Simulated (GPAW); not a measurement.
# Optical spectrum of BeTe, level by level

Settings are changed, step by step, from a base run on BeTe. The cell comes from an older database entry, whose edges can differ from later determinations, mostly by under a per cent.

Calculated with GPAW 26.7.0; DFT, RPBE, plane-wave PAW (GPAW data sets), scalar-relativistic, RPA, optical limit.

Report form: the programs' logs are mostly left out.

The database entry behind the starting cell differs from later determinations by our own check (an axis about 1.5 % short against later determinations), so it need not match the best structure at ambient conditions.

### 1. Starting point

The structure is cubic, space group F-43m (No. 216). The conventional cell has a = 5.540 Å, b = 5.540 Å, c = 5.540 Å, α = 90.00°, β = 90.00°, γ = 90.00°. Te has 4 Be at 2.40 Å nearest. Nearest to Be lie 4 Te at 2.40 Å. Farther neighbours and most contacts between anions are not listed.

### 2. Ground state

The self-consistent density comes first; it also tells whether there is a gap, which decides the occupations and the need for a Drude term.

This step: DFT, RPBE, plane-wave PAW (GPAW data sets), scalar-relativistic, ground state (GPAW 26.7.0).

gs.py

```python
from ase import Atoms
from ase.dft.bandgap import bandgap
from gpaw import GPAW, PW, FermiDirac

atoms = Atoms(['Te', 'Be'],
              cell=[[0.000000000000, 2.770000000000, 2.770000000000],
                    [2.770000000000, 0.000000000000, 2.770000000000],
                    [2.770000000000, 2.770000000000, 0.000000000000]],
              scaled_positions=[[0.750000000000, 0.750000000000, 0.750000000000],
                                [0.000000000000, 0.000000000000, 0.000000000000]],
              pbc=[True, True, True])
atoms.calc = GPAW(mode=PW(400), xc='RPBE', kpts={'size': (7, 7, 7), 'gamma': True},
                  occupations=FermiDirac(0.05), maxiter=150, txt='gs.txt')
print('energy (eV)', atoms.get_potential_energy())
print('Fermi level (eV)', atoms.calc.get_fermi_level())
print('valence electrons', atoms.calc.get_number_of_electrons())
print('gap (eV)', bandgap(atoms.calc, output=None)[0])
print('direct gap (eV)', bandgap(atoms.calc, direct=True, output=None)[0])
atoms.calc.write('gs.gpw')
```

On the command line:

```
> OMP_NUM_THREADS=1 python gs.py
```

Wall time 2.8 s (1 thread of Arm Neoverse V2, shared host); peak memory 0.12 GiB.

Read-outs, printed or worked out from the files:

| Quantity | Value |
| --- | --- |
| energy | -6.940 eV |
| Fermi energy | 6.609 eV |
| gap on the k-mesh | 1.995 eV |
| direct gap on the mesh | 3.606 eV |
| electrons | 8 |

There is a gap, 2.00 eV on this mesh (points off the mesh can give less), so no carriers' term is needed.

### 3. Bands for the response

The response needs many more empty bands than the density does.

This step: DFT, RPBE, plane-wave PAW (GPAW data sets), scalar-relativistic, bands at fixed density (GPAW 26.7.0).

nscf.py

```python
from ase.dft.bandgap import bandgap
from gpaw import GPAW, FermiDirac

calc = GPAW('gs.gpw').fixed_density(kpts={'size': (16, 16, 16), 'gamma': True}, nbands=33, convergence={'bands': 27},
                                    occupations=FermiDirac(0.001), txt='nscf.txt')
print('gap (eV)', bandgap(calc, output=None)[0])
print('direct gap (eV)', bandgap(calc, direct=True, output=None)[0])
print('top band over the Fermi level (eV)', min(calc.get_eigenvalues(kpt=k)[26] for k in range(len(calc.get_ibz_k_points()))) - calc.get_fermi_level())
calc.write('full.gpw', mode='all')
```

On the command line:

```
> OMP_NUM_THREADS=1 python nscf.py
```

The job ended after 51 s (1 thread; peak memory 0.21 GiB).

Numbers from this step:

| Quantity | Value |
| --- | --- |
| gap on the k-mesh | 1.940 eV |

### 4. Dielectric function, RPA

Local fields let the induced charge screen the field inside the cell, which as a rule lowers ε, most along directions where the density is uneven.

This step: DFT, RPBE, plane-wave PAW (GPAW data sets), scalar-relativistic, RPA, optical limit (GPAW 26.7.0).

df.py

```python
from gpaw.response.df import DielectricFunction

df = DielectricFunction('full.gpw', frequencies={'type': 'nonlinear', 'domega0': 0.03, 'omega2': 8},
                        ecut=50,
                        eta=0.1,
                        nbands=27,
                        txt='df.txt')
for direction in ['x']:
    df.get_dielectric_function(xc='RPA', direction=direction, filename=f'df_{direction}.csv')
```

On the command line:

```
> OMP_NUM_THREADS=1 python df.py
```

Wall time 5.6 s (1 thread); peak memory 0.19 GiB.

This step gave:

* electronic dielectric constant ε∞, mean over x, y and z (by symmetry where fewer were run): 6.923
* main peak of Im epsilon, first axis: 5.528 eV

The Im ε, E ∥ x has structure finer than the step of the table below, so its rows give means over 0.5 eV, whole bins alone (the curve runs from 0 to 15.0 eV). Peaks (eV: height): 5.17: 22.8, 5.51: 23.2.

Values under the direct gap are tails of Lorentzian lines. Im ε, E ∥ x against photon energy; means over each step:

| photon energy (eV) | Im ε, E ∥ x |
| --- | --- |
| 0.5 | 0.0199 |
| 1.0 | 0.0424 |
| 1.5 | 0.0709 |
| 2.0 | 0.112 |
| 2.5 | 0.180 |
| 3.0 | 0.326 |
| 3.5 | 1.14 |
| 4.0 | 4.80 |
| 4.5 | 9.78 |
| 5.0 | 18.2 |
| 5.5 | 18.8 |
| 6.0 | 10.7 |
| 6.5 | 10.1 |
| 7.0 | 6.56 |
| 7.5 | 4.14 |
| 8.0 | 4.04 |
| 8.5 | 3.17 |
| 9.0 | 2.31 |
| 9.5 | 2.19 |
| 10.0 | 1.92 |
| 10.5 | 1.63 |
| 11.0 | 1.26 |
| 11.5 | 1.29 |
| 12.0 | 0.952 |
| 12.5 | 0.949 |
| 13.0 | 0.776 |
| 13.5 | 0.665 |
| 14.0 | 0.695 |
| 14.5 | 0.548 |

### 5. Broadening, 0.5 eV

Only the lines' width or shape changes, not the transitions.

df.py: that of step 4 with these lines changed.

```diff
@@ -4,3 +4,3 @@
                         ecut=50,
-                        eta=0.1,
+                        eta=0.5,
                         nbands=27,
```

On the command line:

```
> OMP_NUM_THREADS=1 python df.py
```

It took 5.6 s on 1 thread; peak memory 0.19 GiB.

This step gave:

| Item | Value |
| --- | --- |
| electronic dielectric constant ε∞, mean over x, y and z (by symmetry where fewer were run) | 6.877 |
| main peak of Im epsilon, first axis | 5.318 eV |

The Im ε has structure finer than the step of the table below, so its rows give means over 0.5 eV, whole bins alone (the curve runs from 0 to 15.0 eV). Peaks (eV: height): base run 5.17: 22.8, 5.51: 23.2; broadening, 0.5 eV 5.32: 13.7.

The runs together. Im ε against photon energy; means over each step:

| photon energy (eV) | base run | broadening, 0.5 eV |
| --- | --- | --- |
| 0.5 | 0.0199 | 0.0978 |
| 1.0 | 0.0424 | 0.207 |
| 1.5 | 0.0709 | 0.345 |
| 2.0 | 0.112 | 0.539 |
| 2.5 | 0.180 | 0.849 |
| 3.0 | 0.326 | 1.44 |
| 3.5 | 1.14 | 2.76 |
| 4.0 | 4.80 | 5.36 |
| 4.5 | 9.78 | 8.95 |
| 5.0 | 18.2 | 12.6 |
| 5.5 | 18.8 | 13.2 |
| 6.0 | 10.7 | 10.7 |
| 6.5 | 10.1 | 8.65 |
| 7.0 | 6.56 | 6.65 |
| 7.5 | 4.14 | 4.98 |
| 8.0 | 4.04 | 4.07 |
| 8.5 | 3.17 | 3.36 |
| 9.0 | 2.31 | 2.73 |
| 9.5 | 2.19 | 2.34 |
| 10.0 | 1.92 | 2.04 |
| 10.5 | 1.63 | 1.75 |
| 11.0 | 1.26 | 1.49 |
| 11.5 | 1.29 | 1.32 |
| 12.0 | 0.952 | 1.14 |
| 12.5 | 0.949 | 1.01 |
| 13.0 | 0.776 | 0.889 |
| 13.5 | 0.665 | 0.788 |
| 14.0 | 0.695 | 0.725 |
| 14.5 | 0.548 | 0.648 |

ε∞ goes from 6.92 to 6.88 and the main peak goes from 5.53 to 5.32 eV, at about the same cost with the bands' step included (this step alone took 5.6 s, against 5.6 s).

### 6. Long-range kernel, α = 0.8 with scissors of 1 eV

The long-range kernel −α/q² adds an attraction of electron and hole with one typed parameter; it suits continuum excitons, not bound series.

This step: DFT, RPBE, plane-wave PAW (GPAW data sets), scalar-relativistic, linear-response TDDFT with the long-range kernel, α = 0.8, optical limit (GPAW 26.7.0).

df.py

```python
from gpaw.response.df import DielectricFunction

df = DielectricFunction('full.gpw', frequencies={'type': 'nonlinear', 'domega0': 0.03, 'omega2': 8},
                        ecut=50,
                        eta=0.1,
                        nbands=27,
                        eshift=1,
                        txt='df.txt')
for direction in ['x']:
    df.get_dielectric_function(xc='LR0.8', direction=direction, filename=f'df_{direction}.csv')
```

On the command line:

```
> OMP_NUM_THREADS=1 python df.py
```

It took 5.6 s on 1 thread; peak memory 0.19 GiB.

This step gave:

- electronic dielectric constant ε∞, mean over x, y and z (by symmetry where fewer were run): 8.563
- main peak of Im epsilon, first axis: 4.952 eV

The Im ε has structure finer than the step of the table below, so its rows give means over 0.5 eV, whole bins alone (the curve runs from 0 to 15.0 eV). Peaks (eV: height): base run 5.17: 22.8, 5.51: 23.2; long-range kernel, α = 0.8 with scissors of 1 eV 4.93: 43.0.

The runs together. Table of Im ε by photon energy; means over each step:

| photon energy (eV) | base run | long-range kernel, α = 0.8 with scissors of 1 eV |
| --- | --- | --- |
| 0.5 | 0.0199 | 0.0261 |
| 1.0 | 0.0424 | 0.0553 |
| 1.5 | 0.0709 | 0.0918 |
| 2.0 | 0.112 | 0.142 |
| 2.5 | 0.180 | 0.221 |
| 3.0 | 0.326 | 0.361 |
| 3.5 | 1.14 | 0.667 |
| 4.0 | 4.80 | 1.67 |
| 4.5 | 9.78 | 14.9 |
| 5.0 | 18.2 | 39.4 |
| 5.5 | 18.8 | 24.6 |
| 6.0 | 10.7 | 12.7 |
| 6.5 | 10.1 | 7.20 |
| 7.0 | 6.56 | 4.95 |
| 7.5 | 4.14 | 4.91 |
| 8.0 | 4.04 | 3.14 |
| 8.5 | 3.17 | 2.31 |
| 9.0 | 2.31 | 2.49 |
| 9.5 | 2.19 | 2.01 |
| 10.0 | 1.92 | 1.53 |
| 10.5 | 1.63 | 1.56 |
| 11.0 | 1.26 | 1.39 |
| 11.5 | 1.29 | 1.19 |
| 12.0 | 0.952 | 0.957 |
| 12.5 | 0.949 | 1.00 |
| 13.0 | 0.776 | 0.746 |
| 13.5 | 0.665 | 0.768 |
| 14.0 | 0.695 | 0.629 |
| 14.5 | 0.548 | 0.558 |

ε∞ goes from 6.92 to 8.56 and the main peak, at 5.53 eV before, now lies at 4.95 eV, at about the same cost with the bands' step included (this step alone took 5.6 s, against 5.6 s). Kernel and scissors change together here, so their effects are mixed.

### 7. Local-field cutoff, 100 eV

Local fields come from the short-wavelength part of the response; the cutoff sets how many plane waves describe it.

This step: DFT, RPBE, plane-wave PAW (GPAW data sets), scalar-relativistic, RPA, optical limit (GPAW 26.7.0).

df.py

```python
from gpaw.response.df import DielectricFunction

df = DielectricFunction('full.gpw', frequencies={'type': 'nonlinear', 'domega0': 0.03, 'omega2': 8},
                        ecut=100,
                        eta=0.1,
                        nbands=27,
                        txt='df.txt')
for direction in ['x']:
    df.get_dielectric_function(xc='RPA', direction=direction, filename=f'df_{direction}.csv')
```

On the command line:

```
> OMP_NUM_THREADS=1 python df.py
```

The job ended after 8.3 s (1 thread; peak memory 0.44 GiB).

Read-outs, printed or worked out from the files:

- electronic dielectric constant ε∞, mean over x, y and z (by symmetry where fewer were run): 6.757
- main peak of Im epsilon, first axis: 5.540 eV

The Im ε has structure finer than the step of the table below, so its rows give means over 0.5 eV, whole bins alone (the curve runs from 0 to 15.0 eV). Peaks (eV: height): base run 5.17: 22.8, 5.51: 23.2; local-field cutoff, 100 eV 5.17: 21.6, 5.56: 22.5.

The runs together. The Im ε by photon energy; means over each step:

| photon energy (eV) | base run | local-field cutoff, 100 eV |
| --- | --- | --- |
| 0.5 | 0.0199 | 0.0190 |
| 1.0 | 0.0424 | 0.0403 |
| 1.5 | 0.0709 | 0.0672 |
| 2.0 | 0.112 | 0.106 |
| 2.5 | 0.180 | 0.169 |
| 3.0 | 0.326 | 0.305 |
| 3.5 | 1.14 | 1.06 |
| 4.0 | 4.80 | 4.39 |
| 4.5 | 9.78 | 8.86 |
| 5.0 | 18.2 | 16.8 |
| 5.5 | 18.8 | 18.4 |
| 6.0 | 10.7 | 10.7 |
| 6.5 | 10.1 | 10.3 |
| 7.0 | 6.56 | 6.84 |
| 7.5 | 4.14 | 4.29 |
| 8.0 | 4.04 | 4.16 |
| 8.5 | 3.17 | 3.31 |
| 9.0 | 2.31 | 2.41 |
| 9.5 | 2.19 | 2.26 |
| 10.0 | 1.92 | 1.99 |
| 10.5 | 1.63 | 1.69 |
| 11.0 | 1.26 | 1.30 |
| 11.5 | 1.29 | 1.33 |
| 12.0 | 0.952 | 0.993 |
| 12.5 | 0.949 | 0.984 |
| 13.0 | 0.776 | 0.802 |
| 13.5 | 0.665 | 0.683 |
| 14.0 | 0.695 | 0.718 |
| 14.5 | 0.548 | 0.562 |

ε∞ goes from 6.92 to 6.76 and the main peak goes from 5.53 to 5.54 eV, at about the same cost with the bands' step included (this step alone took 8.3 s, against 5.6 s).

### 8. Coarser mesh, 8×8×8

A change of the response mesh tests the sum over the zone.

This step: DFT, RPBE, plane-wave PAW (GPAW data sets), scalar-relativistic, bands at fixed density (GPAW 26.7.0).

nscf.py: that of step 3 with these lines changed.

```diff
@@ -3,3 +3,3 @@
 
-calc = GPAW('gs.gpw').fixed_density(kpts={'size': (16, 16, 16), 'gamma': True}, nbands=33, convergence={'bands': 27},
+calc = GPAW('gs.gpw').fixed_density(kpts={'size': (8, 8, 8), 'gamma': True}, nbands=33, convergence={'bands': 27},
                                     occupations=FermiDirac(0.001), txt='nscf.txt')
```

On the command line:

```
> OMP_NUM_THREADS=1 python nscf.py
```

Wall time 11 s (1 thread); peak memory 0.14 GiB.

Against step 3 (now k-mesh 8×8×8), the gap on the k-mesh stays at 1.94 eV.

### 9. Dielectric function on the coarser mesh, 8×8×8

This step: DFT, RPBE, plane-wave PAW (GPAW data sets), scalar-relativistic, RPA, optical limit (GPAW 26.7.0).

df.py: that of step 7 with these lines changed.

```diff
@@ -3,3 +3,3 @@
 df = DielectricFunction('full.gpw', frequencies={'type': 'nonlinear', 'domega0': 0.03, 'omega2': 8},
-                        ecut=100,
+                        ecut=50,
                         eta=0.1,
```

On the command line:

```
> OMP_NUM_THREADS=1 python df.py
```

It took 2.2 s on 1 thread; peak memory 0.18 GiB.

This step gave:

```
electronic dielectric constant ε∞, mean over x, y and z (by symmetry where fewer were run) : 7.040
```

The sum runs over mesh points 0.25 Å⁻¹ apart with no interpolation, so peaks are partly noise of the mesh and static values carry its error.

The Im ε has structure finer than the step of the table below, so its rows give means over 0.5 eV, whole bins alone (the curve runs from 0 to 15.0 eV). Peaks (eV: height): base run 5.17: 22.8, 5.51: 23.2; dielectric function on the coarser mesh, 8×8×8 5.17: 31.8, 5.82: 11.2, 6.71: 14.0.

The runs together. Table of Im ε by photon energy; means over each step:

| photon energy (eV) | base run | dielectric function on the coarser mesh, 8×8×8 |
| --- | --- | --- |
| 0.5 | 0.0199 | 0.0210 |
| 1.0 | 0.0424 | 0.0447 |
| 1.5 | 0.0709 | 0.0751 |
| 2.0 | 0.112 | 0.119 |
| 2.5 | 0.180 | 0.195 |
| 3.0 | 0.326 | 0.370 |
| 3.5 | 1.14 | 1.40 |
| 4.0 | 4.80 | 5.83 |
| 4.5 | 9.78 | 11.6 |
| 5.0 | 18.2 | 21.2 |
| 5.5 | 18.8 | 10.9 |
| 6.0 | 10.7 | 9.09 |
| 6.5 | 10.1 | 12.4 |
| 7.0 | 6.56 | 10.5 |
| 7.5 | 4.14 | 4.62 |
| 8.0 | 4.04 | 2.32 |
| 8.5 | 3.17 | 1.63 |
| 9.0 | 2.31 | 2.40 |
| 9.5 | 2.19 | 2.58 |
| 10.0 | 1.92 | 2.36 |
| 10.5 | 1.63 | 1.71 |
| 11.0 | 1.26 | 1.22 |
| 11.5 | 1.29 | 1.20 |
| 12.0 | 0.952 | 1.18 |
| 12.5 | 0.949 | 0.681 |
| 13.0 | 0.776 | 0.719 |
| 13.5 | 0.665 | 0.784 |
| 14.0 | 0.695 | 0.624 |
| 14.5 | 0.548 | 0.520 |

ε∞ goes from 6.92 to 7.04, in 24 % of the base run's time with the bands' step included (this step alone took 2.2 s, against 5.6 s).

### 10. The ladder

Times include the step that made the bands; memory is that of the last step alone.

Times are for 1 thread of Arm Neoverse V2, shared host. The series side by side:

| no. | run | electronic dielectric constant ε∞, mean over x, y and z (by symmetry where fewer were run) | time | memory (GiB) |
| --- | --- | --- | --- | --- |
| 1 | dielectric function, RPA | 6.923 | 57 s | 0.19 |
| 2 | broadening, 0.5 eV | 6.877 | 57 s | 0.19 |
| 3 | long-range kernel, α = 0.8 with scissors of 1 eV | 8.563 | 57 s | 0.19 |
| 4 | local-field cutoff, 100 eV | 6.757 | 59 s | 0.44 |
| 5 | dielectric function on the coarser mesh, 8×8×8 (k not converged) | 7.040 | 13 s | 0.18 |

### 11. Outcome

```yaml
electronic_dielectric_constant_eps_infinity_mean_over_x_y_and_z_by_symmetry_where_fewer_were_run_rpa: 6.92
main_peak_of_im_epsilon_first_axis: 5.53 eV
```

In words: ε∞ moves most in “long-range kernel, α = 0.8 with scissors of 1 eV” (+24 %), “local-field cutoff, 100 eV” (-2 %) and “dielectric function on the coarser mesh, 8×8×8” (+2 %). It changes by under 1 % in “broadening, 0.5 eV”. On the mesh the gap is 1.94 eV and the least direct gap 3.61 eV, so on this mesh the band edges lie at different points. Across the runs of step 10 the electronic dielectric constant ε∞, mean over x, y and z (by symmetry where fewer were run) runs from 6.76 (local-field cutoff, 100 eV) to 8.56 (long-range kernel, α = 0.8 with scissors of 1 eV), while the wall time spans a factor of 4.4. In the base spectrum excitons and phonon-assisted transitions are missing; RPBE gaps are as a rule too small, which pulls the onset down and ε∞ up. Long-range and bootstrap kernels model the attraction of electron and hole only roughly. Spin-orbit coupling is left out although heavy atoms are present. The sum runs over mesh points, so small or evenly spaced maxima can still be ripples of the mesh. Besides steps told in other documents, this task had 1 run with a known fault of program or setting; those not told in a step above aren't shown.

[Machine, clock and banner lines and Python warnings are left out of the logs.]

[Logs are printed without paths, hosts, clocks, repeated set-up lines and the standing remarks that a program may print on its own settings, such as how far it seeks lower states.]

[Hosts, paths, dates, database ids (printed as entryN), source tags and the programs' standing remarks are cut or masked in the printed files.]
